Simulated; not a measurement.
**Band extrema and thermoelectric coefficients of CaO (Lime)**

Aim: where do the bands of CaO (Lime) have their extrema, how heavy are electrons and holes, and what Seebeck coefficient follows?

Method: DFT PBE, scalar-relativistic, plane waves, PAW; PAW set soft_1.

## (1) Set-up

The structure is cubic, space group Fm-3m (No. 225). Conventional cell: a = 4.813 Å, b = 4.813 Å, c = 4.813 Å, α = 90.00°, β = 90.00°, γ = 90.00°. Ca has 6 O at 2.41 Å nearest. Nearest to O lie 6 Ca at 2.41 Å. Farther neighbours and most contacts between anions are not listed.

## (2) A first look on a coarse mesh

A coarse mesh with broad smearing shows cheaply whether there is a gap and how far the cell is from rest. The later settings follow from it.

Input file input.yaml:

```yaml
crystal:
  lattice:
    - [0.0, 2.4065, 2.4065]
    - [2.4065, 0.0, 2.4065]
    - [2.4065, 2.4065, 0.0]
  atoms:
    - { symbol: Ca, position: [0.0, 0.0, 0.0] }
    - { symbol: O, position: [0.5, 0.5, 0.5] }
kpoints:
  mp_grid: { grid: [6, 6, 6] }
hamiltonian:
  xc: pbe
  pseudopotentials: { kind: paw, paw: { folder: soft_1 } }
scf:
  occupations: { method: gaussian, width: 0.05 }
output:
  forces: true
  stress: true
  eigenvalues: true
```

The run is started by

```console
> dft run input.yaml --threads 4 --pin off --max-ram 10240MiB --backend cpu --events-out ev --progress --plain --runs-dir out
```

Numbers of over 12 decimals in the logs are rounded to 6 here.

Output:

```text
Engine: dft, aarch64-unknown-linux-gnu
Pseudopotentials: kind: paw
Pseudopotential: Ca, paw, valence charge 10, recommended cutoff 420 eV (normal), soft_1/Ca.paw
Pseudopotential: O, paw, valence charge 6, recommended cutoff 420 eV (normal), soft_1/O.paw
Functional definition: PBE
  parameter kappa = 0.804
  parameter beta = 0.066725
  exchange = pbe_x(kappa = kappa, mu = beta*pi^2/3)
  correlation = pbe_c(beta = beta)
Crystal: 2 atoms, lattice volume = 27.873 Å³
Basis set: ecut = 420 eV, 537 PW (Γ), exchange–correlation on 48×48×48 points (8 copies of the dense FFT grid, shifted against one another)
Bands: 12, of which v1, the nominal top of the filled ones, is band 8 counted from 1 (7 counted from 0)
Symmetry: 48 space group operations
Space group: Fm-3m (ITA 225), of the structure as read, at distance tolerance 3.0e-5 Å
k-points: 16 of 216
Non-local potential: Ca, projectors of the file, l = 0: 3, l = 1: 2, l = 2: 2
Non-local potential: O, projectors of the file, l = 0: 2, l = 1: 2, l = 2: 1
PAW form: soft (Blöchl's): semilocal exchange-correlation on the pseudo side does not see the compensation charge
PAW one-centre angular grid: Ca, 110 points (default); XC on 64 Gauss nodes
PAW one-centre angular grid: O, 110 points (default); XC on 64 Gauss nodes
Initial density: superposition of atomic densities (chi_scale 0.1, normalization cell, long waves kept (reshape's long-wave potential 0.00 eV rms))
Initial wavefunctions: pseudopotential atomic-orbital guess
Functional: x = pbe(κ = 0.804, μ = 0.219515), c = pbe(β = 0.066725)
SCF iter   1: F=—  HF=-2388.327950 eV  |F-HF|=—  |Δ(HF+E_count)|=         —  Δρ=1.02e-1  dr2=2.67e0  ethr=3.10e-3  ⟨swp⟩=6.8  Hψ=1316  notcnv=0
preconditioner: auto → none  [insulator: Δε(μ)=1.980 eV  Ē_g=17.582 eV  σ=0.050 eV  W_gap=1.00  n_scr=8 (ndim 8)  ℏωp=26.3 eV  f_vac=0.000  D(μ)=0.00/eV (n_scr^D=0)  ε∞_Penn≈3.2]
SCF iter   2: F=—  HF=-2387.692201 eV  |F-HF|=—  |Δ(HF+E_count)|=   6.36e-1  Δρ=2.15e-2  dr2=1.27e-1  ethr=3.10e-3  ⟨swp⟩=2.6  Hψ=527  notcnv=0
SCF iter   3: F=—  HF=-2387.710489 eV  |F-HF|=—  |Δ(HF+E_count)|=   1.83e-2  Δρ=1.04e-2  dr2=2.64e-2  ethr=7.94e-4  ⟨swp⟩=2.1  Hψ=247  notcnv=0
SCF iter   4: F=—  HF=-2387.727141 eV  |F-HF|=—  |Δ(HF+E_count)|=   1.67e-2  Δρ=7.67e-4  dr2=1.48e-4  ethr=1.65e-4  ⟨swp⟩=2.0  Hψ=304  notcnv=0
SCF iter   5: F=—  HF=-2387.727252 eV  |F-HF|=—  |Δ(HF+E_count)|=   1.11e-4  Δρ=1.83e-4  dr2=4.49e-6  ethr=9.28e-7  ⟨swp⟩=2.1  Hψ=320  notcnv=0
SCF iter   6: F=—  HF=-2387.727275 eV  |F-HF|=—  |Δ(HF+E_count)|=   2.30e-5  Δρ=2.67e-5  dr2=1.25e-7  ethr=2.80e-8  ⟨swp⟩=2.6  Hψ=305  notcnv=0
SCF iter   7: F=-2387.727275 eV  HF=-2387.727275 eV  |F-HF|=3.09e-10  |Δ(HF+E_count)|=   2.27e-8  Δρ=9.57e-7  dr2=1.39e-10  ethr=6.25e-10  ⟨swp⟩=5.0  Hψ=871  notcnv=0
SCF 1 converged in 7 iterations: F = -2387.727275 eV  dr2 = 1.39e-10
  greatest PAW one-centre occupation: 0.995 electrons in one spin orbital (limit 2), on the Ca atom at site 0 (counted from 0), in its partial waves of l = 0
SCF converged after 7 iterations
Free energy (F): -2387.727275 eV
Harris-Foulkes:  -2387.727275 eV  (|F-HF|=3.09e-10)
Internal energy: -2387.727275 eV  (E = F + TS)
E sigma→0 (E₀):  -2387.727275 eV
Fermi energy:    9.484790 eV
--- Per-component energies (eV) ---
  E_band       = -101.636305
  E_kinetic    = 425.387063
  E_local      = -894.085970  (includes V_loc(G=0)·N_el)
  E_nonlocal   = 142.436878
  E_hartree    = 296.383697
  E_xc         = -201.732741
  E_vxc        = -253.103015  (∫ρ·V_xc dr)
  E_paw        = -1027.737071  (= ΣΔE_a)
  E_vpaw       = -115.039324  (= ΣTr[D̂ρ^β])
  E_aug_tail   = 0.000767  (compensation charges beyond the density's cutoff)
  E_ewald      = -1128.379897
  E_smearing   = -0.000000  (= −TS)
  E_closure    = 0.000000  (closes the sum)
  Σ components = -2387.727275   (vs F -2387.727275, Δ=0.00e0)
--- Forces (eV/Å), atoms counted from 1 ---
  atom   1  Ca    -0.00000000     0.00000000    -0.00000000
  atom   2  O      0.00000000     0.00000000     0.00000000
  max |Σ_I F_I| component: 2.16e-29 eV/Å
--- Stress (GPa, compression-positive) ---
        1.191039      -0.000000       0.000000
        0.000000       1.191039       0.000000
        0.000000       0.000000       1.191039
  P = ⅓ Tr σ = 1.1910 GPa (11.910 kbar)
--- Band table (eV; the first three rows and the last of 16) ---
  k-point 0: bands = [... 4 lower, -7.8508, 7.6572, 7.6572, 7.6572, 12.3540, 13.8839, 13.8839, 13.8839]
  k-point 1: bands = [... 4 lower, -7.4978, 6.8053, 7.3126, 7.3126, 13.4576, 13.8597, 14.3369, 14.3369]
  k-point 2: bands = [... 4 lower, -6.9290, 5.5580, 6.7271, 6.7271, 14.1849, 15.3755, 15.3771, 15.3771]
  k-point 15: bands = [... 4 lower, -7.3317, 6.4463, 6.5941, 6.8507, 12.6853, 15.3096, 15.9682, 17.1658]
```

Elapsed: 0.23 s, on 4 threads of Arm Neoverse V2, shared host; peak memory 0.25 GiB; 0.56 s of CPU time.

Reading the cycles: dr2 is the Hartree energy of the density residual (eV), the measure of convergence; HF is the Harris–Foulkes estimate of the energy, which meets the free energy F at convergence.

A gap read on the k-mesh alone can miss the band edges.

Numbers from this step:

```yaml
free_energy: -2387.7273 eV
pressure: 1.191 GPa
energy_per_atom: -1193.8636 eV
volume_per_atom: 13.94 Å³/atom
vbm_k: 0, 0, 0
cbm_k: 0, -0.5, -0.5
gap_on_the_ground_state_mesh: 3.655 eV
direct_gap_on_the_ground_state_mesh: 4.030 eV
```

The cell starts compressed (1.2 GPa), and the mesh shows a gap of 3.66 eV.

## (3) The cell as tabulated

The cell keeps its given size, so that the results do not carry the functional's error in volume. Symmetry or small forces leave the ions in place.

input.yaml, the sections that differ from step 2:

```yaml
kpoints:
  mp_grid: { grid: [8, 8, 8] }
scf:
  occupations: { method: gaussian, width: 0.02 }
output:
  forces: true
  stress: true
  eigenvalues: true
  populations: true
  write_density: true
  write_potential: true
  elf: true
  volumetric_format: npy
# crystal, hamiltonian: as in step 2
```

Output:

```text
[...]
Crystal: 2 atoms, lattice volume = 27.873 Å³
Basis set: ecut = 420 eV, 537 PW (Γ), exchange–correlation on 48×48×48 points (8 copies of the dense FFT grid, shifted against one another)
Bands: 12, of which v1, the nominal top of the filled ones, is band 8 counted from 1 (7 counted from 0)
Symmetry: 48 space group operations
[...]
k-points: 29 of 512
[...]
SCF iter   1: F=—  HF=-2388.328914 eV  |F-HF|=—  |Δ(HF+E_count)|=         —  Δρ=1.02e-1  dr2=2.67e0  ethr=3.10e-3  ⟨swp⟩=7.3  Hψ=2428  notcnv=0
[...]
SCF iter   7: F=-2387.727508 eV  HF=-2387.727508 eV  |F-HF|=3.39e-10  |Δ(HF+E_count)|=   2.20e-8  Δρ=9.63e-7  dr2=1.36e-10  ethr=6.25e-10  ⟨swp⟩=7.8  Hψ=2156  notcnv=0
SCF 1 converged in 7 iterations: F = -2387.727508 eV  dr2 = 1.36e-10
[...]
SCF converged after 7 iterations
Free energy (F): -2387.727508 eV
[...]
Internal energy: -2387.727508 eV  (E = F + TS)
E sigma→0 (E₀):  -2387.727508 eV
Fermi energy:    9.484631 eV
[...]
--- Stress (GPa, compression-positive) ---
        1.191289      -0.000000      -0.000000
       -0.000000       1.191289      -0.000000
        0.000000       0.000000       1.191289
  P = ⅓ Tr σ = 1.1913 GPa (11.913 kbar)
--- Band table (eV; the first three rows and the last of 29) ---
  k-point 0: bands = [... 4 lower, -7.8510, 7.6569, 7.6569, 7.6569, 12.3538, 13.8839, 13.8839, 13.8839]
  k-point 1: bands = [... 4 lower, -7.6361, 7.1266, 7.4498, 7.4498, 13.0353, 13.8428, 14.1451, 14.1451]
  k-point 2: bands = [... 4 lower, -7.1976, 6.1348, 7.0053, 7.0053, 13.9068, 14.4910, 14.8304, 14.8304]
  k-point 28: bands = [... 4 lower, -7.2393, 6.3845, 6.6007, 6.6007, 13.9658, 13.9658, 16.0172, 17.1673]
--- Löwdin populations: 2 sites ---
  site symbol       q [e]
     0     Ca      8.3545
     1      O      7.3333
  spilling = 0.019515 (of n_electrons = 16.000000)
```

The job ended after 0.35 s (4 threads; peak memory 0.27 GiB; 0.94 s of CPU time).

Numbers from this step:

| Quantity | Value |
| --- | --- |
| free energy | -2387.7275 eV |
| energy per atom | -1193.8638 eV |

ELF in the ac plane of the conventional cell at fractional y = 0.000, with atoms of Ca and O within 0.2 Å of it. It is the smooth field of the valence electrons, not physical close to the nuclei.

Ten even steps from '_' (0.05) to '@' (0.84), each cell a mean:
```
@@@@**..++@@####@@%%::--@@@@
@@%%--__==%%@@@@@@**....**%%
--..____..--======::____..::
==--::______::::..____..----
@@%%**....**%%@@##--__==%%@@
##@@%%::--@@@@@@@@**..++@@%%
++%%%%::==@@@@@@@@##..++@@**
%%@@##::::%%@@@@@@++..++@@@@
####==..__--****==..__--**##
....________......______....
**==..__::**####**==..__::++
@@@@++..++@@@@%%@@##::::%%@@
@@@@##..++@@##++%%%%::==@@@@
```
Columns run along a (4.8 Å), rows up along c (4.8 Å), edges of the conventional cell, whose origin can differ from the input's. Atoms in or near the plane, at fractional coordinates: Ca at (0.00, 0.00), Ca at (0.50, 0.50), O at (0.50, 0.00), O at (0.00, 0.50).

Valence density in the ac plane of the conventional cell at fractional y = 0.000, with atoms of Ca and O within 0.2 Å of it. It is the smooth field of the valence electrons, not physical close to the nuclei.

Ten even steps from '_' (0.1 e/Å³) to '@' (7.4 e/Å³), each cell a mean:
```
##==..____::**##--______::**
--..________..::..______..::
____________________________
____________________________
::..________::::..________..
##--______::**##==..____..++
@@==..____--##%%++..____::%%
==::______..==++--______..--
____________....____________
____________________________
..________________________..
++--______..--==::______..==
%%++..____::##@@==..____--##
```
Columns run along a (4.8 Å), rows up along c (4.8 Å), edges of the conventional cell, whose origin can differ from the input's. Atoms in or near the plane, at fractional coordinates: Ca at (0.00, 0.00), Ca at (0.50, 0.50), O at (0.50, 0.00), O at (0.00, 0.50).

Electrostatic potential energy in the ac plane of the conventional cell at fractional y = 0.000, with atoms of Ca and O within 0.2 Å of it. With pseudopotentials it is smooth inside the atoms' cores, unlike the true potential.

Ten even steps from '_' (-56 eV) to '@' (11 eV), each cell a mean:
```
__::**@@@@##==--++@@@@%%==__
==**%%@@@@@@####%%@@@@@@##++
%%%%@@@@@@@@@@@@@@@@@@@@@@%%
@@@@@@@@@@@@%%%%%%@@@@@@@@@@
##@@@@@@@@##++==**%%@@@@@@%%
--++@@@@%%==____::**@@@@##==
::==%%@@%%--____..**@@@@**--
++##@@@@%%++::..==##@@@@%%++
@@@@@@@@@@%%##**##%%@@@@@@@@
@@@@@@@@@@@@@@@@@@@@@@@@@@@@
####@@@@@@@@@@@@@@@@@@@@%%##
::==##@@@@%%++++##@@@@%%**::
__..**@@@@**--::++%%@@%%--__
```
Columns run along a (4.8 Å; values clipped at the 3rd and 97th percentile), rows up along c (4.8 Å), edges of the conventional cell, whose origin can differ from the input's. Atoms in or near the plane, at fractional coordinates: Ca at (0.00, 0.00), Ca at (0.50, 0.50), O at (0.50, 0.00), O at (0.00, 0.50).

## (4) Band mesh and path

Transport needs the bands over the whole zone. They are solved at fixed density on 18×18×18 points, with empty bands.

input.yaml, the sections that differ from step 3:

```yaml
kpoints:
  mp_grid: { grid: [8, 8, 8] }
  band_path:
    path:
      - [[0.0, 0.0, 0.0], [0.5, 0.0, 0.5], [0.625, 0.25, 0.625]]
      - [[0.375, 0.375, 0.75], [0.0, 0.0, 0.0], [0.5, 0.5, 0.5], [0.5, 0.25, 0.75], [0.5, 0.0, 0.5]]
    npoints: 8
scf:
  occupations: { method: gaussian, width: 0.01 }
  n_extra_bands: 8
output:
  eigenvalues: true
  boltztrap: { nscf_kmesh: [18, 18, 18] }
checkpoint:
  read: start.run
  write: ck
  compress: false
  write_wavefunctions: false
  write_every: 100000
# crystal, hamiltonian: as in step 3
```

Output:

```text
Warning: checkpoint.read: basis.xc_grid differs: saved 2, current 1 (points along each axis for each point of the dense box; where the key is left out runs that use forces, runs that use the stress, dielectric runs by a finite field, finite-displacement phonons, runs of phonons.displacement_patterns under a GGA or a meta-GGA, phonons by method: dfpt, dielectric runs by the response, runs on support functions, runs on [...]
[...]
Crystal: 2 atoms, lattice volume = 27.873 Å³
Basis set: ecut = 420 eV, 537 PW (Γ)
Bands: 16, of which v1, the nominal top of the filled ones, is band 8 counted from 1 (7 counted from 0)
Symmetry: 48 space group operations
[...]
k-points: 29 of 512
[...]
iter 1 solved again at ethr=6.20e-7 eV; its pass at ethr=3.10e-3 eV (dr2=9.92e-5 eV) is discarded
SCF iter   1: F=—  HF=-2387.727512 eV  |F-HF|=—  |Δ(HF+E_count)|=         —  Δρ=1.77e-6  dr2=2.14e-10  ethr=6.20e-7  ⟨swp⟩=2.9  Hψ=4162  notcnv=0
eigensolver tolerance schedule: the retry pair's looser diagonalisation over-reported the residual by 462993.58 of it (diagonalisation noise at an unbounded share of the residual, at the tolerance the schedule requests for it); recorded, not acted on — ethr = c·dr2/N_el stays at c = 1.0e-1
[...]
SCF iter   6: F=-2387.727512 eV  HF=-2387.727512 eV  |F-HF|=4.55e-13  |Δ(HF+E_count)|=  4.55e-13  Δρ=1.25e-8  dr2=2.37e-14  ethr=1.00e-12  ⟨swp⟩=1.0  Hψ=1044  notcnv=0
SCF 1 converged in 6 iterations: F = -2387.727512 eV  dr2 = 2.37e-14
[...]
NSCF: frozen V_eff on 50 k-points
[...]
SCF converged after 6 iterations
Free energy (F): -2387.727512 eV
[...]
Internal energy: -2387.727512 eV  (E = F + TS)
E sigma→0 (E₀):  -2387.727512 eV
Fermi energy:    9.484670 eV
[...]
--- Band table (eV; the first three rows and the last of 29) ---
  k-point 0: bands = [... 4 lower, -7.8510, 7.6570, 7.6570, 7.6570, 12.3539, 13.8840, 13.8840, 13.8840, ... 4 higher]
  k-point 1: bands = [... 4 lower, -7.6361, 7.1266, 7.4498, 7.4498, 13.0354, 13.8428, 14.1452, 14.1452, ... 4 higher]
  k-point 2: bands = [... 4 lower, -7.1976, 6.1348, 7.0053, 7.0053, 13.9069, 14.4910, 14.8304, 14.8304, ... 4 higher]
  k-point 28: bands = [... 4 lower, -7.2393, 6.3845, 6.6008, 6.6008, 13.9659, 13.9659, 16.0171, 17.1673, ... 4 higher]
```

Wall time 0.9 s (4 threads); peak memory 0.27 GiB; 2.8 s of CPU time.

The electronic bands at the labelled points (eV, zero at the Fermi level of the run; v1 is the highest filled band, c1 the lowest empty one):

```csv
point,v3,v2,v1,c1,c2,c3,c4
Γ,-1.83,-1.83,-1.83,2.87,4.40,4.40,4.40
halfway,-3.50,-2.12,-2.12,2.88,4.76,6.22,6.22
X,-3.13,-2.20,-2.20,1.83,6.19,7.04,7.68
halfway,-3.11,-2.52,-2.33,2.26,6.38,7.08,7.29
U,-3.16,-3.04,-2.60,3.31,6.15,6.71,7.20
jump to K,-3.16,-3.04,-2.60,3.31,6.15,6.71,7.20
halfway,-3.63,-2.75,-2.38,4.27,5.19,5.37,6.19
Γ,-1.83,-1.83,-1.83,2.87,4.40,4.40,4.40
halfway,-3.35,-2.48,-2.48,4.42,5.01,5.35,5.35
L,-4.45,-3.01,-3.01,5.21,6.51,6.51,6.65
halfway,-3.86,-2.95,-2.87,4.91,4.99,6.90,7.08
W,-3.10,-2.88,-2.88,4.48,4.48,6.53,7.68
halfway,-3.08,-2.67,-2.49,2.65,6.42,6.46,7.56
X,-3.13,-2.20,-2.20,1.83,6.19,7.04,7.68
```

The electronic bands as a text plot (rows in eV, shown from -4.4 to 5.9 only):

```
    5.7 |+   +    +        +  ++ ++   ++     ++     +       +
    5.2 |       ++          ++  +           +   ++++++
    4.8 |  ++ ++            ++   ++++    +++++++      +++  +
    4.4 |++  +             +  +++++++++++++++            ++
    4.0 |  ++                      ++                      +
    3.5 |  +++            +              ++                 +
    3.1 | +   ++         +           +  +
    2.7 |+              +             ++                     +
    2.2 |       +++    +                                      ++
    1.8 |          ++++                                         +
    1.4 |
    0.9 |
    0.5 |
    0.1 |
   -0.4 |
   -0.8 |
   -1.2 |
   -1.6 |*                            **
   -2.1 | *************          *****  ****                   **
   -2.5 |  **          ****   *******    ** ***             ****
   -2.9 |            ************          *   ******************
   -3.4 |    ********     **     **         *           **
   -3.8 |                   *****            **       **
   -4.2 |                                      *******
         Γ           X  U|K            Γ         L        W     X
```

On this path the gap is indirect, 3.66 eV, with the valence top at Γ and the conduction bottom at X. The least direct gap is 4.03 eV.

## (5) Effective masses

The curvature is taken from levels at small steps around each extremum, in 13 directions and at two step lengths.

input.yaml, the sections that differ from step 4:

```yaml
kpoints:
  mp_grid: { grid: [8, 8, 8] }
output:
  eigenvalues: true
  eigenstates:
    kpoints:
      - [0.0, -0.5, -0.5]
      - [0.0, -0.496935949, -0.496935949]
      - [0.003064051, -0.5, -0.496935949]
      - [0.003064051, -0.496935949, -0.5]
      - [0.002166611, -0.497833389, -0.495666778]
      - [-0.002166611, -0.497833389, -0.5]
      - [0.002166611, -0.495666778, -0.497833389]
      - [-0.002166611, -0.5, -0.497833389]
      [... 151 more points cut here ...]
# crystal, hamiltonian, scf, checkpoint: as in step 4
```

Output:

```text
[...]
Crystal: 2 atoms, lattice volume = 27.873 Å³
Basis set: ecut = 420 eV, 537 PW (Γ)
Bands: 16, of which v1, the nominal top of the filled ones, is band 8 counted from 1 (7 counted from 0)
Symmetry: 48 space group operations
[...]
k-points: 29 of 512
[...]
SCF iter   6: F=-2387.727512 eV  HF=-2387.727512 eV  |F-HF|=4.55e-13  |Δ(HF+E_count)|=  4.55e-13  Δρ=1.25e-8  dr2=2.37e-14  ethr=1.00e-12  ⟨swp⟩=1.0  Hψ=1044  notcnv=0
SCF 1 converged in 6 iterations: F = -2387.727512 eV  dr2 = 2.37e-14
[...]
SCF converged after 6 iterations
Free energy (F): -2387.727512 eV
[...]
Internal energy: -2387.727512 eV  (E = F + TS)
E sigma→0 (E₀):  -2387.727512 eV
Fermi energy:    9.484670 eV
[...]
--- Band table (eV; the first three rows and the last of 29) ---
  k-point 0: bands = [... 4 lower, -7.8510, 7.6570, 7.6570, 7.6570, 12.3539, 13.8840, 13.8840, 13.8840, ... 4 higher]
  k-point 1: bands = [... 4 lower, -7.6361, 7.1266, 7.4498, 7.4498, 13.0354, 13.8428, 14.1452, 14.1452, ... 4 higher]
  k-point 2: bands = [... 4 lower, -7.1976, 6.1348, 7.0053, 7.0053, 13.9069, 14.4910, 14.8304, 14.8304, ... 4 higher]
  k-point 28: bands = [... 4 lower, -7.2393, 6.3845, 6.6008, 6.6008, 13.9659, 13.9659, 16.0171, 17.1673, ... 4 higher]
```

Run time: 0.73 s. Hardware: 4 threads; peak memory 0.26 GiB.

This step gave:

| Item | Value |
| --- | --- |
| gap | 3.655 eV |
| least direct gap at the extrema | 4.030 eV |

Principal masses from central differences at 0.008 and 0.03 1/Å; none where several bands meet, where no mass tensor could be fitted or where the gap at the point is too small for a parabola. Band extrema:

```
      band  point  k1    k2    k3  valleys in the zone  degeneracy  E - E_VBM (eV)  direct gap there (eV)  m1 (m_e)  m2 (m_e)  m3 (m_e)  DOS mass of one valley (m_e)  conductivity mass (m_e)  non-parabolicity (1/eV)
conduction      X   0  -0.5  -0.5                    3           1           3.655                   4.03     0.439     0.439      1.42                         0.649                     0.57                        -
   valence      Γ   0     0     0                    1           3               0                  4.697         -         -         -                             -                        -                        -
   valence      X   0  -0.5  -0.5                    3           2         -0.3747                   4.03         -         -         -                             -                        -                        -
```

Cartesian directions of the cell. Directional masses, by row:

| band | point | branch from the edge | offset from the edge (eV) | m along 100 (m_e) | m along 010 (m_e) | m along 001 (m_e) | m along 110 (m_e) | m along 101 (m_e) | m along 011 (m_e) | m along 111 (m_e) |
| --- | --- | --- | --- | --- | --- | --- | --- | --- | --- | --- |
| conduction | X | 1 | 0 | 1.42 | 0.439 | 0.439 | 0.671 | 0.671 | 0.439 | 0.57 |
| valence | Γ | 1 | 0 | 2.86 | 2.86 | 2.86 | 2.85 | 2.85 | 2.85 | 1.34 |
| valence | Γ | 2 | 0 | 2.86 | 2.86 | 2.86 | 1.06 | 1.06 | 1.06 | 1.34 |
| valence | Γ | 3 | 0 | 0.352 | 0.352 | 0.352 | 0.445 | 0.445 | 0.445 | 0.488 |
| valence | X | 1 | 0 | - | 1.11 | 1.11 | 2.21 | 2.21 | 1.52 | 2.26 |
| valence | X | 2 | 0 | - | 0.654 | 0.654 | 1.29 | 1.29 | 0.571 | 0.848 |

The band alignment (eV, zero at the valence-band maximum):

|  | energy (eV) |
| --- | --- |
| conduction X | 3.65 |
| valence Γ | 0.00 |
| valence Γ | 0.00 |
| valence Γ | 0.00 |
| valence X | -0.38 |
| valence X | -0.38 |

The refined gap is 3.655 eV, within a few meV of the value on the ground-state mesh. The valence top is threefold here, which spin–orbit coupling would split.

[end of part 1 of 2]

[Launcher and loader lines and one remark on files are left out of these logs.]

[Logs are printed without paths, hosts, clocks, repeated set-up lines and the standing remarks that a program may print on its own settings, such as how far it seeks lower states.]

[Hosts, paths, dates, database ids (printed as entryN), source tags and the programs' standing remarks are cut or masked in the printed files.]
